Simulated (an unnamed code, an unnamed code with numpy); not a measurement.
# KBr: band edges against volume, part 3 of 3

Aim: follow the gap, extrema and masses of KBr with volume. The cell was relaxed beforehand at this level; its volume lies 10.0 % under that of the starting entry.

unnamed code; DFT LDA, scalar-relativistic, plane waves, PAW.

So far, gap on the ground-state mesh (eV): step 2 (tighter thresholds) 4.32; step 3 (another volume, V/V0 1.06) 4.16; step 5 (effective masses, V/V0 1.06) 4.16; step 8 (curvature at the band edges, V/V0 1.03) 4.24; step 11 (effective masses, V/V0 0.97) 4.41.

## (13) Bands over the whole zone, band mesh 14×14×14, V/V0 0.94

Contents of input.yaml:

```yaml
crystal:
  lattice:
    - [0.0, 3.1207660441, 3.1207660441]
    - [3.1207660441, 0.0, 3.1207660441]
    - [3.1207660441, 3.1207660441, 0.0]
  atoms:
    - { symbol: K, position: [0.0, 0.0, 0.0] }
    - { symbol: Br, position: [0.5, 0.5, 0.5] }
kpoints:
  mp_grid: { grid: [6, 6, 6] }
  band_path:
    path:
      - [[0.0, 0.0, 0.0], [0.5, 0.0, 0.5], [0.625, 0.25, 0.625]]
      - [[0.375, 0.375, 0.75], [0.0, 0.0, 0.0], [0.5, 0.5, 0.5], [0.5, 0.25, 0.75], [0.5, 0.0, 0.5]]
    npoints: 8
hamiltonian:
  xc: lda
scf:
  occupations: { method: gaussian, width: 0.01 }
  n_extra_bands: 8
output:
  eigenvalues: true
  boltztrap: { nscf_kmesh: [14, 14, 14] }
checkpoint:
  read: start.run
  write: ck
  compress: false
  write_wavefunctions: false
  write_every: 100000
```

Run with:

```bash
dft run input.yaml --threads 4 --pin off --max-ram 8192MiB --backend cpu --events-out ev --progress --plain --runs-dir out
```

Numbers of over 12 decimals in the logs are rounded to 6 here.

The program printed:

```text
[...]
Crystal: 2 atoms, lattice volume = 60.787 Å³
Basis set: ecut = 420 eV, 1243 PW (Γ)
Bands: 16, of which v1, the nominal top of the filled ones, is band 8 counted from 1 (7 counted from 0)
Symmetry: 48 space group operations
[...]
k-points: 16 of 216
[...]
--- Band table (eV; the first three rows and the last of 16) ---
  k-point 0: bands = [... 4 lower, -8.7977, 2.0579, 2.0579, 2.0579, 6.5710, 9.3856, 9.3856, 9.3856, ... 4 higher]
  k-point 1: bands = [... 4 lower, -8.7051, 1.5350, 1.9145, 1.9145, 7.3600, 9.2750, 9.7707, 9.7707, ... 4 higher]
  k-point 2: bands = [... 4 lower, -8.5323, 0.7495, 1.6532, 1.6532, 8.3643, 9.9151, 10.8030, 10.8030, ... 4 higher]
  k-point 15: bands = [... 4 lower, -8.7151, 1.1533, 1.3826, 1.4777, 8.2948, 10.3592, 10.4572, 11.6869, ... 4 higher]
[key lines of the parts left out:]
SCF converged after 2 iterations
Free energy (F): -4193.621295 eV
Fermi energy:    4.314466 eV
```

The job ended after 1.1 s (4 threads of Arm Neoverse V2, shared host; peak memory 0.29 GiB).

## (14) Curvature at the band edges, V/V0 0.94

input.yaml, the sections that differ from step 13:

```yaml
kpoints:
  mp_grid: { grid: [6, 6, 6] }
output:
  eigenvalues: true
  eigenstates:
    kpoints:
      - [0.0, 0.0, 0.0]
      - [0.0, 0.003973483, 0.003973483]
      - [0.003973483, 0.0, 0.003973483]
      - [0.003973483, 0.003973483, 0.0]
      - [0.002809677, 0.002809677, 0.005619353]
      - [-0.002809677, 0.002809677, 0.0]
      - [0.002809677, 0.005619353, 0.002809677]
      - [-0.002809677, 0.0, 0.002809677]
      [... 151 more points cut here ...]
# crystal, hamiltonian, scf, checkpoint: as in step 13
```

The program printed:

```text
[...]
Crystal: 2 atoms, lattice volume = 60.787 Å³
Basis set: ecut = 420 eV, 1243 PW (Γ)
Bands: 16, of which v1, the nominal top of the filled ones, is band 8 counted from 1 (7 counted from 0)
Symmetry: 48 space group operations
[...]
k-points: 16 of 216
[...]
--- Band table (eV; the first three rows and the last of 16) ---
  k-point 0: bands = [... 4 lower, -8.7977, 2.0579, 2.0579, 2.0579, 6.5710, 9.3856, 9.3856, 9.3856, ... 4 higher]
  k-point 1: bands = [... 4 lower, -8.7051, 1.5350, 1.9145, 1.9145, 7.3600, 9.2750, 9.7707, 9.7707, ... 4 higher]
  k-point 2: bands = [... 4 lower, -8.5323, 0.7495, 1.6532, 1.6532, 8.3643, 9.9151, 10.8030, 10.8030, ... 4 higher]
  k-point 15: bands = [... 4 lower, -8.7151, 1.1533, 1.3826, 1.4777, 8.2948, 10.3592, 10.4572, 11.6869, ... 4 higher]
[key lines of the parts left out:]
SCF converged after 2 iterations
Free energy (F): -4193.621295 eV
Fermi energy:    4.314466 eV
```

Wall time 1.3 s (4 threads); peak memory 0.32 GiB; 4.8 s of CPU time.

Principal masses from central differences at 0.008 and 0.03 1/Å; none where several bands meet, where no mass tensor could be fitted or where the gap at the point is too small for a parabola. Band extrema:

```
      band  point  k1    k2    k3  valleys in the zone  degeneracy  E - E_VBM (eV)  direct gap there (eV)  m1 (m_e)  m2 (m_e)  m3 (m_e)  DOS mass of one valley (m_e)  conductivity mass (m_e)  non-parabolicity (1/eV)
conduction      Γ   0     0     0                    1           1           4.513                  4.513     0.334     0.334     0.334                         0.334                    0.334                        -
conduction      X   0  -0.5  -0.5                    3           1           5.302                  5.656     0.424     0.424      1.21                         0.601                    0.541                        -
   valence      Γ   0     0     0                    1           3               0                  4.513         -         -         -                             -                        -                        -
```

At V/V0 = 0.94 the gap is 4.51 eV, from Γ to Γ, against 4.41 eV (Γ to Γ) at 0.97.

## (15) Another volume, V/V0 0.9

The next volume of the series.

The cell differs from the one that the last finished run ended in (a 4.413 → 4.350 Å, b 4.413 → 4.350 Å, c 4.413 → 4.350 Å).

Contents of input.yaml:

```yaml
crystal:
  lattice:
    - [0.0, 3.0758566915, 3.0758566915]
    - [3.0758566915, 0.0, 3.0758566915]
    - [3.0758566915, 3.0758566915, 0.0]
  atoms:
    - { symbol: K, position: [0.0, 0.0, 0.0] }
    - { symbol: Br, position: [0.5, 0.5, 0.5] }
kpoints:
  mp_grid: { grid: [6, 6, 6] }
hamiltonian:
  xc: lda
scf:
  occupations: { method: gaussian, width: 0.02 }
output:
  forces: true
  stress: true
  eigenvalues: true
```

The program printed:

```text
[...]
Crystal: 2 atoms, lattice volume = 58.201 Å³
Basis set: ecut = 420 eV, 1139 PW (Γ)
Bands: 12, of which v1, the nominal top of the filled ones, is band 8 counted from 1 (7 counted from 0)
Symmetry: 48 space group operations
[...]
k-points: 16 of 216
[...]
P = ⅓ Tr σ = 2.7771 GPa (27.771 kbar)
--- Band table (eV; the first three rows and the last of 16) ---
  k-point 0: bands = [... 4 lower, -8.3651, 2.4362, 2.4362, 2.4362, 7.0952, 9.7366, 9.7366, 9.7366]
  k-point 1: bands = [... 4 lower, -8.2599, 1.8759, 2.2761, 2.2761, 7.9096, 9.6454, 10.1383, 10.1383]
  k-point 2: bands = [... 4 lower, -8.0639, 1.0360, 1.9866, 1.9866, 8.8437, 10.4277, 11.2162, 11.2162]
  k-point 15: bands = [... 4 lower, -8.2712, 1.4913, 1.7084, 1.8277, 8.6364, 10.9188, 10.9279, 12.2313]
[key lines of the parts left out:]
SCF converged after 6 iterations
Free energy (F): -4193.587489 eV
Fermi energy:    4.765744 eV
```

It took 0.3 s on 4 threads; peak memory 0.28 GiB.

The run ends at a pressure of 2.78 GPa.

## (16) Band mesh and path, band mesh 14×14×14, V/V0 0.9

input.yaml, the sections that differ from step 15:

```yaml
kpoints:
  mp_grid: { grid: [6, 6, 6] }
  band_path:
    path:
      - [[0.0, 0.0, 0.0], [0.5, 0.0, 0.5], [0.625, 0.25, 0.625]]
      - [[0.375, 0.375, 0.75], [0.0, 0.0, 0.0], [0.5, 0.5, 0.5], [0.5, 0.25, 0.75], [0.5, 0.0, 0.5]]
    npoints: 8
scf:
  occupations: { method: gaussian, width: 0.01 }
  n_extra_bands: 8
output:
  eigenvalues: true
  boltztrap: { nscf_kmesh: [14, 14, 14] }
checkpoint:
  read: start.run
  write: ck
  compress: false
  write_wavefunctions: false
  write_every: 100000
# crystal, hamiltonian: as in step 15
```

The program printed:

```text
[...]
Crystal: 2 atoms, lattice volume = 58.201 Å³
Basis set: ecut = 420 eV, 1139 PW (Γ)
Bands: 16, of which v1, the nominal top of the filled ones, is band 8 counted from 1 (7 counted from 0)
Symmetry: 48 space group operations
[...]
k-points: 16 of 216
[...]
--- Band table (eV; the first three rows and the last of 16) ---
  k-point 0: bands = [... 4 lower, -8.3651, 2.4362, 2.4362, 2.4362, 7.0952, 9.7366, 9.7366, 9.7366, ... 4 higher]
  k-point 1: bands = [... 4 lower, -8.2599, 1.8758, 2.2761, 2.2761, 7.9096, 9.6454, 10.1383, 10.1383, ... 4 higher]
  k-point 2: bands = [... 4 lower, -8.0638, 1.0360, 1.9865, 1.9865, 8.8437, 10.4277, 11.2162, 11.2162, ... 4 higher]
  k-point 15: bands = [... 4 lower, -8.2712, 1.4913, 1.7084, 1.8277, 8.6364, 10.9188, 10.9279, 12.2314, ... 4 higher]
[key lines of the parts left out:]
SCF converged after 3 iterations
Free energy (F): -4193.587489 eV
Fermi energy:    4.765693 eV
```

It took 0.98 s on 4 threads; peak memory 0.29 GiB.

## (17) Curvature at the band edges, V/V0 0.9

input.yaml, the sections that differ from step 16:

```yaml
kpoints:
  mp_grid: { grid: [6, 6, 6] }
output:
  eigenvalues: true
  eigenstates:
    kpoints:
      - [0.0, 0.0, 0.0]
      - [0.0, 0.003916302, 0.003916302]
      - [0.003916302, 0.0, 0.003916302]
      - [0.003916302, 0.003916302, 0.0]
      - [0.002769244, 0.002769244, 0.005538488]
      - [-0.002769244, 0.002769244, 0.0]
      - [0.002769244, 0.005538488, 0.002769244]
      - [-0.002769244, 0.0, 0.002769244]
      [... 151 more points cut here ...]
# crystal, hamiltonian, scf, checkpoint: as in step 16
```

The program printed:

```text
[...]
Crystal: 2 atoms, lattice volume = 58.201 Å³
Basis set: ecut = 420 eV, 1139 PW (Γ)
Bands: 16, of which v1, the nominal top of the filled ones, is band 8 counted from 1 (7 counted from 0)
Symmetry: 48 space group operations
[...]
k-points: 16 of 216
[...]
--- Band table (eV; the first three rows and the last of 16) ---
  k-point 0: bands = [... 4 lower, -8.3651, 2.4362, 2.4362, 2.4362, 7.0952, 9.7366, 9.7366, 9.7366, ... 4 higher]
  k-point 1: bands = [... 4 lower, -8.2599, 1.8758, 2.2761, 2.2761, 7.9096, 9.6454, 10.1383, 10.1383, ... 4 higher]
  k-point 2: bands = [... 4 lower, -8.0638, 1.0360, 1.9865, 1.9865, 8.8437, 10.4277, 11.2162, 11.2162, ... 4 higher]
  k-point 15: bands = [... 4 lower, -8.2712, 1.4913, 1.7084, 1.8277, 8.6364, 10.9188, 10.9279, 12.2314, ... 4 higher]
[key lines of the parts left out:]
SCF converged after 3 iterations
Free energy (F): -4193.587489 eV
Fermi energy:    4.765693 eV
```

The job ended after 1.2 s (4 threads; peak memory 0.31 GiB; 4.1 s of CPU time).

At V/V0 = 0.9 the gap is 4.66 eV, from Γ to Γ, against 4.51 eV (Γ to Γ) at 0.94.

## (18) Another volume, V/V0 0.85

The next volume of the series.

The cell differs from the one that the last finished run ended in (a 4.350 → 4.268 Å, b 4.350 → 4.268 Å, c 4.350 → 4.268 Å).

Contents of input.yaml:

```yaml
crystal:
  lattice:
    - [0.0, 3.0178077485, 3.0178077485]
    - [3.0178077485, 0.0, 3.0178077485]
    - [3.0178077485, 3.0178077485, 0.0]
  atoms:
    - { symbol: K, position: [0.0, 0.0, 0.0] }
    - { symbol: Br, position: [0.5, 0.5, 0.5] }
kpoints:
  mp_grid: { grid: [6, 6, 6] }
hamiltonian:
  xc: lda
scf:
  occupations: { method: gaussian, width: 0.02 }
output:
  forces: true
  stress: true
  eigenvalues: true
```

The program printed:

```text
[...]
Crystal: 2 atoms, lattice volume = 54.967 Å³
Basis set: ecut = 420 eV, 1067 PW (Γ)
Bands: 12, of which v1, the nominal top of the filled ones, is band 8 counted from 1 (7 counted from 0)
Symmetry: 48 space group operations
[...]
k-points: 16 of 216
[...]
--- Band table (eV; the first three rows and the last of 16) ---
  k-point 0: bands = [... 4 lower, -7.7758, 2.9665, 2.9665, 2.9665, 7.8316, 10.2173, 10.2173, 10.2173]
  k-point 1: bands = [... 4 lower, -7.6510, 2.3541, 2.7814, 2.7814, 8.6750, 10.1587, 10.6418, 10.6418]
  k-point 2: bands = [... 4 lower, -7.4189, 1.4380, 2.4506, 2.4506, 9.4890, 11.1531, 11.7822, 11.7822]
  k-point 15: bands = [... 4 lower, -7.6640, 1.9714, 2.1644, 2.3217, 9.1054, 11.5702, 11.6844, 12.9769]
[key lines of the parts left out:]
SCF converged after 6 iterations
Free energy (F): -4193.510744 eV
Fermi energy:    5.399120 eV
P = ⅓ Tr σ = 4.9376 GPa (49.376 kbar)
```

It took 0.29 s on 4 threads; peak memory 0.28 GiB.

The run ends at a pressure of 4.94 GPa.

## (19) Band mesh and path, band mesh 14×14×14, V/V0 0.85

input.yaml, the sections that differ from step 18:

```yaml
kpoints:
  mp_grid: { grid: [6, 6, 6] }
  band_path:
    path:
      - [[0.0, 0.0, 0.0], [0.5, 0.0, 0.5], [0.625, 0.25, 0.625]]
      - [[0.375, 0.375, 0.75], [0.0, 0.0, 0.0], [0.5, 0.5, 0.5], [0.5, 0.25, 0.75], [0.5, 0.0, 0.5]]
    npoints: 8
scf:
  occupations: { method: gaussian, width: 0.01 }
  n_extra_bands: 8
output:
  eigenvalues: true
  boltztrap: { nscf_kmesh: [14, 14, 14] }
checkpoint:
  read: start.run
  write: ck
  compress: false
  write_wavefunctions: false
  write_every: 100000
# crystal, hamiltonian: as in step 18
```

The program printed:

```text
[...]
Crystal: 2 atoms, lattice volume = 54.967 Å³
Basis set: ecut = 420 eV, 1067 PW (Γ)
Bands: 16, of which v1, the nominal top of the filled ones, is band 8 counted from 1 (7 counted from 0)
Symmetry: 48 space group operations
[...]
k-points: 16 of 216
[...]
--- Band table (eV; the first three rows and the last of 16) ---
  k-point 0: bands = [... 4 lower, -7.7757, 2.9666, 2.9666, 2.9666, 7.8316, 10.2173, 10.2173, 10.2173, ... 4 higher]
  k-point 1: bands = [... 4 lower, -7.6509, 2.3541, 2.7815, 2.7815, 8.6750, 10.1588, 10.6418, 10.6418, ... 4 higher]
  k-point 2: bands = [... 4 lower, -7.4189, 1.4381, 2.4506, 2.4506, 9.4890, 11.1531, 11.7822, 11.7822, ... 4 higher]
  k-point 15: bands = [... 4 lower, -7.6640, 1.9714, 2.1645, 2.3218, 9.1055, 11.5702, 11.6844, 12.9769, ... 4 higher]
[key lines of the parts left out:]
SCF converged after 3 iterations
Free energy (F): -4193.510744 eV
Fermi energy:    5.399110 eV
```

It took 0.95 s on 4 threads; peak memory 0.28 GiB.

The electronic bands at the labelled points (eV, zero at the Fermi level of the run; v1 is the highest filled band, c1 the lowest empty one):

```
    point     v3     v2     v1    c1    c2    c3    c4
        Γ  -2.43  -2.43  -2.43  2.43  4.82  4.82  4.82
  halfway  -3.62  -2.67  -2.67  3.46  4.14  6.43  6.79
        X  -3.55  -2.82  -2.82  2.64  5.49  7.11  8.00
  halfway  -3.52  -3.02  -2.87  2.95  5.84  7.35  7.51
        U  -3.45  -3.42  -2.98  3.74  6.50  6.70  7.49
jump to K  -3.45  -3.42  -2.98  3.74  6.50  6.70  7.49
  halfway  -3.73  -2.94  -2.81  4.46  4.60  5.78  6.63
        Γ  -2.43  -2.43  -2.43  2.43  4.82  4.82  4.82
  halfway  -3.54  -2.79  -2.79  3.81  5.09  5.74  5.74
        L  -4.34  -3.10  -3.10  4.36  6.39  7.69  7.69
  halfway  -3.96  -3.19  -3.08  4.69  5.48  7.40  7.45
        W  -3.37  -3.27  -3.27  4.84  4.84  6.54  7.38
  halfway  -3.48  -3.10  -2.98  3.26  6.04  6.84  7.67
        X  -3.55  -2.82  -2.82  2.64  5.49  7.11  8.00
```

The electronic bands as a text plot (rows in eV, shown from -4.3 to 5.9 only):

```
    5.7 |+           +++   +    +     ++    +++      ++     + +++
    5.3 |  ++     +++       ++   ++++    ++++          +   +
    4.8 |++     ++            ++     +++++++          +++++
    4.4 |  ++              +    +++++          +++++++     +
    4.0 |    +++                 ++         +++             +
    3.5 |    +++         ++                +
    3.1 |  ++   ++     ++          ++    ++                  ++
    2.7 | +       +++++              +  +                      ++
    2.3 |+                            ++
    1.8 |
    1.4 |
    1.0 |
    0.6 |
    0.1 |
   -0.3 |
   -0.7 |
   -1.1 |
   -1.6 |
   -2.0 |
   -2.4 |*****                     ********
   -2.8 |  ** **************  *******    *******             ****
   -3.3 |    *          ******   **        *    **************
   -3.7 |     ***********  *    *           ***        **     ***
   -4.1 |                   ****               ********
         Γ           X  U|K            Γ         L        W     X
```

The path shows a direct gap of 4.87 eV (valence top at Γ, conduction bottom at Γ).

## (20) Curvature at the band edges, V/V0 0.85

input.yaml, the sections that differ from step 19:

```yaml
kpoints:
  mp_grid: { grid: [6, 6, 6] }
output:
  eigenvalues: true
  eigenstates:
    kpoints:
      - [0.0, 0.0, 0.0]
      - [0.0, 0.003842392, 0.003842392]
      - [0.003842392, 0.0, 0.003842392]
      - [0.003842392, 0.003842392, 0.0]
      - [0.002716982, 0.002716982, 0.005433963]
      - [-0.002716982, 0.002716982, 0.0]
      - [0.002716982, 0.005433963, 0.002716982]
      - [-0.002716982, 0.0, 0.002716982]
      [... 151 more points cut here ...]
# crystal, hamiltonian, scf, checkpoint: as in step 19
```

The program printed:

```text
[...]
Crystal: 2 atoms, lattice volume = 54.967 Å³
Basis set: ecut = 420 eV, 1067 PW (Γ)
Bands: 16, of which v1, the nominal top of the filled ones, is band 8 counted from 1 (7 counted from 0)
Symmetry: 48 space group operations
[...]
k-points: 16 of 216
[...]
--- Band table (eV; the first three rows and the last of 16) ---
  k-point 0: bands = [... 4 lower, -7.7757, 2.9666, 2.9666, 2.9666, 7.8316, 10.2173, 10.2173, 10.2173, ... 4 higher]
  k-point 1: bands = [... 4 lower, -7.6509, 2.3541, 2.7815, 2.7815, 8.6750, 10.1588, 10.6418, 10.6418, ... 4 higher]
  k-point 2: bands = [... 4 lower, -7.4189, 1.4381, 2.4506, 2.4506, 9.4890, 11.1531, 11.7822, 11.7822, ... 4 higher]
  k-point 15: bands = [... 4 lower, -7.6640, 1.9714, 2.1645, 2.3218, 9.1055, 11.5702, 11.6844, 12.9769, ... 4 higher]
[key lines of the parts left out:]
SCF converged after 3 iterations
Free energy (F): -4193.510744 eV
Fermi energy:    5.399110 eV
```

Wall time 1.1 s (4 threads); peak memory 0.31 GiB.

At V/V0 = 0.85 the gap is 4.87 eV, from Γ to Γ, against 4.66 eV (Γ to Γ) at 0.9.

## (21) The series

This step: DFT LDA, scalar-relativistic, plane waves, PAW (unnamed code with numpy post-processing).

Series, by row:

```
V/V0  pressure (GPa)  gap (eV)  VBM  CBM  electron conductivity mass (m_e)  hole conductivity mass (m_e)
1.06           -1.02     4.155    Γ    Γ                             0.352                           2.7
1.03           -0.56     4.235    Γ    Γ                             0.348                          2.54
0.97            0.67     4.413    Γ    Γ                             0.338                          2.27
0.94            1.46     4.513    Γ    Γ                             0.334                          2.13
 0.9            2.78     4.659    Γ    Γ                             0.328                          1.96
0.85            4.94     4.865    Γ    Γ                             0.321                          1.76
```

Table of gap by pressure:

```
pressure (GPa)  gap (eV)
         -1.02      4.16
         -0.56      4.24
          0.67      4.41
          1.46      4.51
          2.78      4.66
          4.94      4.87
```

## (22) Outcome

| Item | Value |
| --- | --- |
| V/V0, first and last | 1.06 and 0.85 |
| pressure (GPa), first and last | -1.02 and 4.94 |
| gap (eV), first and last | 4.155 and 4.865 |
| electron conductivity mass (m_e), first and last | 0.352 and 0.321 |
| hole conductivity mass (m_e), first and last | 2.7 and 1.76 |

What this shows: A parabola through the 4 points from -1.0 to 1.5 GPa with the conduction minimum at Γ gives a gap of 4.32 eV and a slope of 149 meV/GPa at zero pressure. The gap opens with pressure over the whole range. A real crystal may change phase within this range. Semilocal functionals usually give gaps that are too small, and light masses that are too light along with them. Spin–orbit coupling is left out, which can shift and split bands of the heavier elements.

[Launcher and loader lines and one remark on files are left out of these logs.]

[Logs are printed without paths, hosts, clocks, repeated set-up lines and the standing remarks that a program may print on its own settings, such as how far it seeks lower states.]

[Hosts, paths, dates, database ids (printed as entryN), source tags and the programs' standing remarks are cut or masked in the printed files.]
